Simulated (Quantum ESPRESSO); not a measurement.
## RbCo2Se2: spin-resolved density of states

Aim: the densities of states of RbCo2Se2 in the lowest state of several starts.

Main program and level: Quantum ESPRESSO 7.5; LDA; plane waves with GBRV 1.5 LDA potentials, no spin-orbit coupling.

## (1) The starting structure

Symmetry: I4/mmm, No. 139, tetragonal system. Conventional cell: a = 3.917 Å, b = 3.917 Å, c = 13.952 Å, α = 90.00°, β = 90.00°, γ = 90.00°. Rb has 8 Se at 3.52 Å and 4 Rb at 3.92 Å nearest. Co has 4 Se at 2.36 Å nearest. Nearest to Se lie 4 Co at 2.36 Å and 4 Rb at 3.52 Å. Farther neighbours and most contacts between anions are not listed.

The cell comes from Materials Project 2023-11-01, a database of computed structures, and need not be the stable phase.

## (2) Ground-state run

This state came out lowest in a comparison of starts that is told elsewhere.

Input file pw.in:

```
&CONTROL
  calculation = 'scf'
  prefix = 'pwscf'
  outdir = './tmp'
  pseudo_dir = './pseudo'
  disk_io = 'low'
/
&SYSTEM
  ibrav = 0
  celldm(1) = 8
  nat = 5
  ntyp = 3
  ecutwfc = 40
  ecutrho = 280
  nbnd = 44
  occupations = 'smearing'
  smearing = 'fd'
  degauss = 0.00367493
  nspin = 2
  starting_magnetization(1) = 0
  starting_magnetization(2) = 0.1765
  starting_magnetization(3) = 0
/
&ELECTRONS
  conv_thr = 1d-08
  electron_maxstep = 150
  mixing_beta = 0.3
/
ATOMIC_SPECIES
Rb     85.4678 rb_lda_v1.uspp.F.UPF
Co     58.9332 co_lda_v1.2.uspp.F.UPF
Se     78.9710 se_lda_v1.uspp.F.UPF
CELL_PARAMETERS alat
  -0.4626793632745    0.4626793632745    1.6478676368394
   0.4626793632745   -0.4626793632745    1.6478676368394
   0.4626793632745    0.4626793632745   -1.6478676368394
ATOMIC_POSITIONS crystal
Rb      0.0000000000    0.0000000000    0.0000000000
Co      0.7500000000    0.2500000000    0.5000000000
Co      0.2500000000    0.7500000000    0.5000000000
Se      0.3440850000    0.3440850000    0.0000000000
Se      0.6559150000    0.6559150000    0.0000000000
K_POINTS automatic
8 8 8 0 0 0
```

The run is started by

```console
$ OMP_NUM_THREADS=1 mpirun -n 4 pw.x -nk 4 -in pw.in > pw.out
```

The log of the run:

```text
Program PWSCF v.7.5 starts

     Message from routine setup:
     using ibrav=0 with symmetry is DISCOURAGED, use correct ibrav instead

     K-points division:     npool     =       4
     Subspace diagonalization in iterative solution of the eigenvalue problem:

     bravais-lattice index     =            0
     lattice parameter (alat)  =       8.0000  a.u.
     unit-cell volume          =     722.4579 (a.u.)^3
     number of atoms/cell      =            5
     number of atomic types    =            3
     number of electrons       =        55.00
     number of Kohn-Sham states=           44
     kinetic-energy cutoff     =      40.0000  Ry
     charge density cutoff     =     280.0000  Ry
     scf convergence threshold =      1.0E-08
     mixing beta               =       0.3000
     number of iterations used =            8  plain     mixing
     Exchange-correlation= SLA  PZ   NOGX NOGC
                           (   1   1   0   0   0   0   0)

     celldm(1)=   8.000000  celldm(2)=   0.000000  celldm(3)=   0.000000
     celldm(4)=   0.000000  celldm(5)=   0.000000  celldm(6)=   0.000000

     crystal axes: (cart. coord. in units of alat)
               a(1) = (  -0.462679   0.462679   1.647868 )
               a(2) = (   0.462679  -0.462679   1.647868 )
               a(3) = (   0.462679   0.462679  -1.647868 )

     reciprocal axes: (cart. coord. in units 2 pi/alat)
               b(1) = (  0.000000  1.080662  0.303422 )
               b(2) = (  1.080662  0.000000  0.303422 )
               b(3) = (  1.080662  1.080662  0.000000 )

     PseudoPot. # 1 for Rb read from file:
     rb_lda_v1.uspp.F.UPF
     Pseudo is Ultrasoft + core correction, Zval =  9.0

     PseudoPot. # 2 for Co read from file:
     co_lda_v1.2.uspp.F.UPF
     Pseudo is Ultrasoft + core correction, Zval = 17.0

     PseudoPot. # 3 for Se read from file:
     se_lda_v1.uspp.F.UPF
     Pseudo is Ultrasoft + core correction, Zval =  6.0

     atomic species   valence    mass     pseudopotential
     Rb                9.00    85.46780     Rb( 1.00)
     Co               17.00    58.93320     Co( 1.00)
     Se                6.00    78.97100     Se( 1.00)

     Starting magnetic structure
     atomic species   magnetization
     Rb              0.000
     Co              0.176
     Se              0.000

     16 Sym. Ops., with inversion, found

   Cartesian axes

     site n.     atom                  positions (alat units)
         1        Rb     tau(   1) = (   0.0000000   0.0000000   0.0000000  )
         2        Co     tau(   2) = (  -0.0000000   0.4626794   0.8239338  )
         3        Co     tau(   3) = (   0.4626794  -0.0000000   0.8239338  )
         4        Se     tau(   4) = (  -0.0000000  -0.0000000   1.1340131  )
         5        Se     tau(   5) = (   0.0000000   0.0000000   2.1617222  )

     number of k points=    59  Fermi-Dirac smearing, width (Ry)=  0.0037
                       cart. coord. in units 2pi/alat
        k(    1) = (   0.0000000   0.0000000   0.0000000), wk =   0.0019531
        k(    2) = (   0.1350827   0.1350827   0.0000000), wk =   0.0078125
        k(    3) = (   0.2701655   0.2701655   0.0000000), wk =   0.0078125
        k(    4) = (   0.4052482   0.4052482   0.0000000), wk =   0.0078125
        k(    5) = (  -0.5403310  -0.5403310   0.0000000), wk =   0.0039062
        [... 54 further k-points ...]

     Dense  grid:    57063 G-vectors     FFT dimensions: (  75,  75,  75)

     Smooth grid:    24705 G-vectors     FFT dimensions: (  60,  60,  60)

     Check: negative core charge=   -0.000014
     Generating pointlists ...
     new r_m :   0.3432 (alat units)  2.7455 (a.u.) for type    1
     new r_m :   0.2298 (alat units)  1.8380 (a.u.) for type    2
     new r_m :   0.2298 (alat units)  1.8380 (a.u.) for type    3

     Initial potential from superposition of free atoms

     starting charge      52.4955, renormalised to      55.0000

     negative rho (up, down):  3.366E-02 3.366E-02
     Starting wfcs are   44 randomized atomic wfcs

     Self-consistent Calculation

     iteration #  1     ecut=    40.00 Ry     beta= 0.30
     Davidson diagonalization with overlap
     ethr =  1.00E-02,  avg # of iterations =  5.0

     negative rho (up, down):  3.275E-02 3.278E-02

     total energy              =    -723.77411469 Ry
     estimated scf accuracy    <      33.37178944 Ry

     total magnetization       =     2.53 Bohr mag/cell
     absolute magnetization    =     3.15 Bohr mag/cell

     iteration #  2     ecut=    40.00 Ry     beta= 0.30
     Davidson diagonalization with overlap
     ethr =  1.00E-02,  avg # of iterations =  3.0

     negative rho (up, down):  3.162E-02 3.168E-02

     total energy              =    -734.51827618 Ry
     estimated scf accuracy    <      43.17443793 Ry

     total magnetization       =     0.17 Bohr mag/cell
     absolute magnetization    =     0.38 Bohr mag/cell

     [... further iterations left out ...]

     iteration # 15     ecut=    40.00 Ry     beta= 0.30
     Davidson diagonalization with overlap
     ethr =  8.01E-09,  avg # of iterations =  1.5

     negative rho (up, down):  3.221E-02 3.220E-02

     total energy              =    -736.49981434 Ry
     estimated scf accuracy    <       0.00000004 Ry

     total magnetization       =     2.20 Bohr mag/cell
     absolute magnetization    =     2.25 Bohr mag/cell

     iteration # 16     ecut=    40.00 Ry     beta= 0.30
     Davidson diagonalization with overlap
     ethr =  7.69E-11,  avg # of iterations =  4.5

     negative rho (up, down):  3.222E-02 3.220E-02

     Magnetic moment per site  (integrated on atomic sphere of radius R)
     atom   1 (R=0.343)  charge=  7.8762  magn=  0.0200
     atom   2 (R=0.230)  charge= 15.3308  magn=  0.9724
     atom   3 (R=0.230)  charge= 15.3308  magn=  0.9724
     atom   4 (R=0.230)  charge=  3.3649  magn=  0.0406
     atom   5 (R=0.230)  charge=  3.3649  magn=  0.0406

     End of self-consistent calculation

     Number of k-points >= 100: set verbosity='high' to print the bands.

     the Fermi energy is     8.9111 ev

!    total energy              =    -736.49981438 Ry
     estimated scf accuracy    <          6.3E-09 Ry
     smearing contrib. (-TS)   =      -0.00239900 Ry
     internal energy E=F+TS    =    -736.49741538 Ry

     The total energy is F=E-TS. E is the sum of the following terms:
     one-electron contribution =    -681.24065841 Ry
     hartree contribution      =     361.61306617 Ry
     xc contribution           =    -136.28671885 Ry
     ewald contribution        =    -280.58310428 Ry

     total magnetization       =     2.20 Bohr mag/cell
     absolute magnetization    =     2.25 Bohr mag/cell

     convergence has been achieved in  16 iterations

=------------------------------------------------------------------------------=
   JOB DONE.
=------------------------------------------------------------------------------=
```

Wall time 2.3 min (4 MPI ranks of AMD EPYC 9R14 (Zen 4), shared host); peak memory 0.91 GiB.

Spin moment in the atom's sphere by atom:

```csv
atom,spin moment in the atom's sphere (μB)
Rb1,0.020
Co2,0.972
Co3,0.972
Se4,0.041
Se5,0.041
```

Numbers from this step:

```
smearing term TS       : 0.03264 eV
magnetization          : 2.203 μB
absolute magnetization : 2.253 μB
final state            : ferromagnetic
```

## (3) Post-processing

Input file projwfc.in:

```
&PROJWFC
  prefix = 'pwscf'
  outdir = './tmp'
  filpdos = 'pdos'
  ngauss = 0
  degauss = 0.01
  DeltaE = 0.05
  Emin = -0.09
  Emax = 13.91
/
```

The run is started by

```console
$ OMP_NUM_THREADS=1 mpirun -n 4 projwfc.x -nk 4 -in projwfc.in > projwfc.out
```

The log of the run:

```text
[banner, memory and clock lines left out]
Program PROJWFC v.7.5 starts

     [... lines left out ...]
     IMPORTANT: XC functional enforced from input :
     Exchange-correlation= PZ
                           (   1   1   0   0   0   0   0)
     Any further DFT definition will be discarded
     Please, verify this is what you really want

     G-vector sticks info

     Check: negative core charge=   -0.000014

     negative rho (up, down):  3.222E-02 3.220E-02

     Gaussian broadening (read from input): ngauss,degauss=   0    0.010000

     Calling projwave ....

  Problem Sizes
  natomwfc =           44
  nbnd     =           44
  nkstot   =          118
  npwx     =         3163
  nkb      =           90

     Atomic states used for projection
     (read from pseudopotential files):

     state #   1: atom   1 (Rb ), wfc  1 (l=0 m= 1)
     state #   2: atom   1 (Rb ), wfc  2 (l=1 m= 1)
     state #   3: atom   1 (Rb ), wfc  2 (l=1 m= 2)
     state #   4: atom   1 (Rb ), wfc  2 (l=1 m= 3)
     state #   5: atom   1 (Rb ), wfc  3 (l=0 m= 1)
     state #   6: atom   1 (Rb ), wfc  4 (l=2 m= 1)
     state #   7: atom   1 (Rb ), wfc  4 (l=2 m= 2)
     state #   8: atom   1 (Rb ), wfc  4 (l=2 m= 3)
     state #   9: atom   1 (Rb ), wfc  4 (l=2 m= 4)
     state #  10: atom   1 (Rb ), wfc  4 (l=2 m= 5)
     state #  11: atom   2 (Co ), wfc  1 (l=0 m= 1)
     state #  12: atom   2 (Co ), wfc  2 (l=1 m= 1)
     state #  13: atom   2 (Co ), wfc  2 (l=1 m= 2)
     state #  14: atom   2 (Co ), wfc  2 (l=1 m= 3)
     state #  15: atom   2 (Co ), wfc  3 (l=2 m= 1)
     state #  16: atom   2 (Co ), wfc  3 (l=2 m= 2)
     state #  17: atom   2 (Co ), wfc  3 (l=2 m= 3)
     state #  18: atom   2 (Co ), wfc  3 (l=2 m= 4)
     state #  19: atom   2 (Co ), wfc  3 (l=2 m= 5)
     state #  20: atom   2 (Co ), wfc  4 (l=0 m= 1)
     state #  21: atom   2 (Co ), wfc  5 (l=1 m= 1)
     state #  22: atom   2 (Co ), wfc  5 (l=1 m= 2)
     state #  23: atom   2 (Co ), wfc  5 (l=1 m= 3)
     state #  24: atom   3 (Co ), wfc  1 (l=0 m= 1)
     state #  25: atom   3 (Co ), wfc  2 (l=1 m= 1)
     state #  26: atom   3 (Co ), wfc  2 (l=1 m= 2)
     state #  27: atom   3 (Co ), wfc  2 (l=1 m= 3)
     state #  28: atom   3 (Co ), wfc  3 (l=2 m= 1)
     state #  29: atom   3 (Co ), wfc  3 (l=2 m= 2)
     state #  30: atom   3 (Co ), wfc  3 (l=2 m= 3)
     state #  31: atom   3 (Co ), wfc  3 (l=2 m= 4)
     state #  32: atom   3 (Co ), wfc  3 (l=2 m= 5)
     state #  33: atom   3 (Co ), wfc  4 (l=0 m= 1)
     state #  34: atom   3 (Co ), wfc  5 (l=1 m= 1)
     state #  35: atom   3 (Co ), wfc  5 (l=1 m= 2)
     state #  36: atom   3 (Co ), wfc  5 (l=1 m= 3)
     state #  37: atom   4 (Se ), wfc  1 (l=0 m= 1)
     state #  38: atom   4 (Se ), wfc  2 (l=1 m= 1)
     state #  39: atom   4 (Se ), wfc  2 (l=1 m= 2)
     state #  40: atom   4 (Se ), wfc  2 (l=1 m= 3)
     state #  41: atom   5 (Se ), wfc  1 (l=0 m= 1)
     state #  42: atom   5 (Se ), wfc  2 (l=1 m= 1)
     state #  43: atom   5 (Se ), wfc  2 (l=1 m= 2)
     state #  44: atom   5 (Se ), wfc  2 (l=1 m= 3)

 [... projections of the bands left out ...]

Lowdin Charges:

     Atom #   1: total charge =   9.1217, s =  2.1492, p =  5.9163, d =  1.0562,
                 spin up      =   4.5942, s =  1.0856,
                 spin up      =   4.5942, p =  2.9590, pz=  0.9905, px=  0.9842, py=  0.9842,
                 spin up      =   4.5942, d =  0.5497, dz2=  0.1070, dxz=  0.1139, dyz=  0.1139, dx2-y2=  0.0961, dxy=  0.1188,
                 spin down    =   4.5274, s =  1.0636,
                 spin down    =   4.5274, p =  2.9573, pz=  0.9905, px=  0.9834, py=  0.9834,
                 spin down    =   4.5274, d =  0.5066, dz2=  0.1023, dxz=  0.1079, dyz=  0.1079, dx2-y2=  0.0799, dxy=  0.1087,
                 polarization =   0.0668, s =  0.0220, p =  0.0017, d =  0.0431,
     Atom #   2: total charge =  17.4945, s =  2.4160, p =  7.2403, d =  7.8382,
                 spin up      =   9.2471, s =  1.2117,
                 spin up      =   9.2471, p =  3.6308, pz=  1.2170, px=  1.2069, py=  1.2069,
                 spin up      =   9.2471, d =  4.4046, dz2=  0.9186, dxz=  0.8432, dyz=  0.8432, dx2-y2=  0.8850, dxy=  0.9148,
                 spin down    =   8.2474, s =  1.2043,
                 spin down    =   8.2474, p =  3.6095, pz=  1.1889, px=  1.2103, py=  1.2103,
                 spin down    =   8.2474, d =  3.4336, dz2=  0.7677, dxz=  0.6879, dyz=  0.6879, dx2-y2=  0.7067, dxy=  0.5833,
                 polarization =   0.9997, s =  0.0074, p =  0.0213, d =  0.9710,
     Atom #   3: total charge =  17.4945, s =  2.4160, p =  7.2403, d =  7.8382,
                 spin up      =   9.2471, s =  1.2117,
                 spin up      =   9.2471, p =  3.6308, pz=  1.2170, px=  1.2069, py=  1.2069,
                 spin up      =   9.2471, d =  4.4046, dz2=  0.9186, dxz=  0.8432, dyz=  0.8432, dx2-y2=  0.8850, dxy=  0.9148,
                 spin down    =   8.2474, s =  1.2043,
                 spin down    =   8.2474, p =  3.6095, pz=  1.1889, px=  1.2103, py=  1.2103,
                 spin down    =   8.2474, d =  3.4336, dz2=  0.7677, dxz=  0.6879, dyz=  0.6879, dx2-y2=  0.7067, dxy=  0.5833,
                 polarization =   0.9997, s =  0.0074, p =  0.0213, d =  0.9710,
     Atom #   4: total charge =   5.3363, s =  1.4523, p =  3.8840, d =  0.0000,
                 spin up      =   2.7081, s =  0.7277,
                 spin up      =   2.7081, p =  1.9805, pz=  0.6931, px=  0.6437, py=  0.6437,
                 spin up      =   2.7081, d =  0.0000, dz2=  0.0000, dxz=  0.0000, dyz=  0.0000, dx2-y2=  0.0000, dxy=  0.0000,
                 spin down    =   2.6281, s =  0.7246,
                 spin down    =   2.6281, p =  1.9035, pz=  0.6664, px=  0.6186, py=  0.6186,
                 spin down    =   2.6281, d =  0.0000, dz2=  0.0000, dxz=  0.0000, dyz=  0.0000, dx2-y2=  0.0000, dxy=  0.0000,
                 polarization =   0.0800, s =  0.0030, p =  0.0769, d =  0.0000,
     Atom #   5: total charge =   5.3363, s =  1.4523, p =  3.8840, d =  0.0000,
                 spin up      =   2.7081, s =  0.7277,
                 spin up      =   2.7081, p =  1.9805, pz=  0.6931, px=  0.6437, py=  0.6437,
                 spin up      =   2.7081, d =  0.0000, dz2=  0.0000, dxz=  0.0000, dyz=  0.0000, dx2-y2=  0.0000, dxy=  0.0000,
                 spin down    =   2.6281, s =  0.7246,
                 spin down    =   2.6281, p =  1.9035, pz=  0.6664, px=  0.6186, py=  0.6186,
                 spin down    =   2.6281, d =  0.0000, dz2=  0.0000, dxz=  0.0000, dyz=  0.0000, dx2-y2=  0.0000, dxy=  0.0000,
                 polarization =   0.0800, s =  0.0030, p =  0.0769, d =  0.0000,
     Spilling Parameter:   0.0039
```

The job ended after 2.9 s (4 MPI ranks; peak memory 0.37 GiB).

The density of states has structure finer than the step of the table below, so its rows give means over 0.5 eV, whole bins alone (the curve runs from -9.00 to 5.05 eV). Peaks (eV: height): up -5.70: 2.91, -4.35: 7.25, -1.60: 7.4, -0.30: 3.86; down -5.60: 2.86, -4.05: 6.12, -0.80: 6.8, 0.60: 4.8; Rb1 p up -5.70: 0.0351, -4.40: 0.0595, -0.20: 0.0084, 3.40: 0.018; Rb1 p down -5.55: 0.0358, -4.15: 0.0561, 3.60: 0.0165; Co2 d up -4.35: 1.1, -1.60: 3.43, -0.35: 1.38.

Gaussian broadening of 0.136 eV on the SCF mesh. Density of states against energy, zero at the Fermi level; means over each step; 7 of 8 lines; values in states/eV/cell:

```csv
energy (eV),up,down,Rb1 p up,Rb1 p down,Co2 d up,Co2 d down,Se4 p up
-7.0,0,0,0,0,0,0,0
-6.5,0.0531,0.00187,3.2e-4,5.4e-6,0.00338,9.4e-5,0.0144
-6.0,1.75,1.02,0.0151,0.00763,0.0981,0.0435,0.469
-5.5,1.59,2.17,0.0190,0.0257,0.0847,0.0866,0.432
-5.0,0.772,0.658,0.00862,0.00627,0.0796,0.0332,0.206
-4.5,4.47,1.71,0.0428,0.0229,0.658,0.151,1.23
-4.0,3.13,5.01,0.0119,0.0347,0.475,0.618,0.877
-3.5,0.248,1.42,1.6e-4,0.00241,0.0305,0.171,0.0756
-3.0,0.675,0.00582,1.2e-4,0,0.320,3.6e-4,0.00260
-2.5,2.08,0.0425,0.00186,0,0.925,0.0204,0.0166
-2.0,3.56,1.16,0.00269,4.3e-4,1.61,0.521,0.0653
-1.5,5.35,2.58,0.00222,0.00260,2.47,1.11,0.0733
-1.0,1.14,4.54,0.00114,0.00294,0.454,2.04,0.0545
-0.5,2.81,3.82,0.00428,0.00106,1.04,1.76,0.211
0.0,2.79,1.37,0.00617,0.00175,0.878,0.521,0.334
0.5,1.26,3.60,0.00205,0.00512,0.339,1.36,0.225
1.0,0.322,2.36,2.8e-4,0.00364,0.0784,0.787,0.0731
1.5,0.0137,0.544,4.6e-5,4.1e-4,2.5e-4,0.154,8.9e-4
2.0,0.0863,0.0644,4.6e-4,3.7e-4,0.00145,0.00282,0.00491
2.5,0.472,0.286,0.00256,0.00139,0.00832,0.00762,0.0177
3.0,1.10,0.873,0.00746,0.00549,0.0274,0.0266,0.0382
3.5,1.73,1.54,0.0146,0.0130,0.0460,0.0555,0.0508
4.0,1.75,1.74,0.00945,0.0107,0.0381,0.0620,0.0706
4.5,1.71,1.82,0.0109,0.0107,0.0354,0.0555,0.0670
```

## (4) Results

- state: ferromagnetic
- largest moment in a sphere: 0.972 μB

Distinct peaks of the density of states (up) stand at -5.70, -4.35, -1.60, -0.30 and 4.30 eV; the one at -1.60 eV is strongest. These are Kohn–Sham states without spin–orbit coupling, on the mesh of the self-consistent run.

[Logs and program files are shortened in this print: banners, set-up blocks, solver, clock and traceback lines can be left out without a mark of their own.]

[Logs are printed without paths, hosts, clocks, repeated set-up lines and the standing remarks that a program may print on its own settings, such as how far it seeks lower states.]

[Hosts, paths, dates, database ids (printed as entryN), source tags and the programs' standing remarks are cut or masked in the printed files.]

[Where a cell is said to come from a database of computed structures, the database is the Materials Project.]
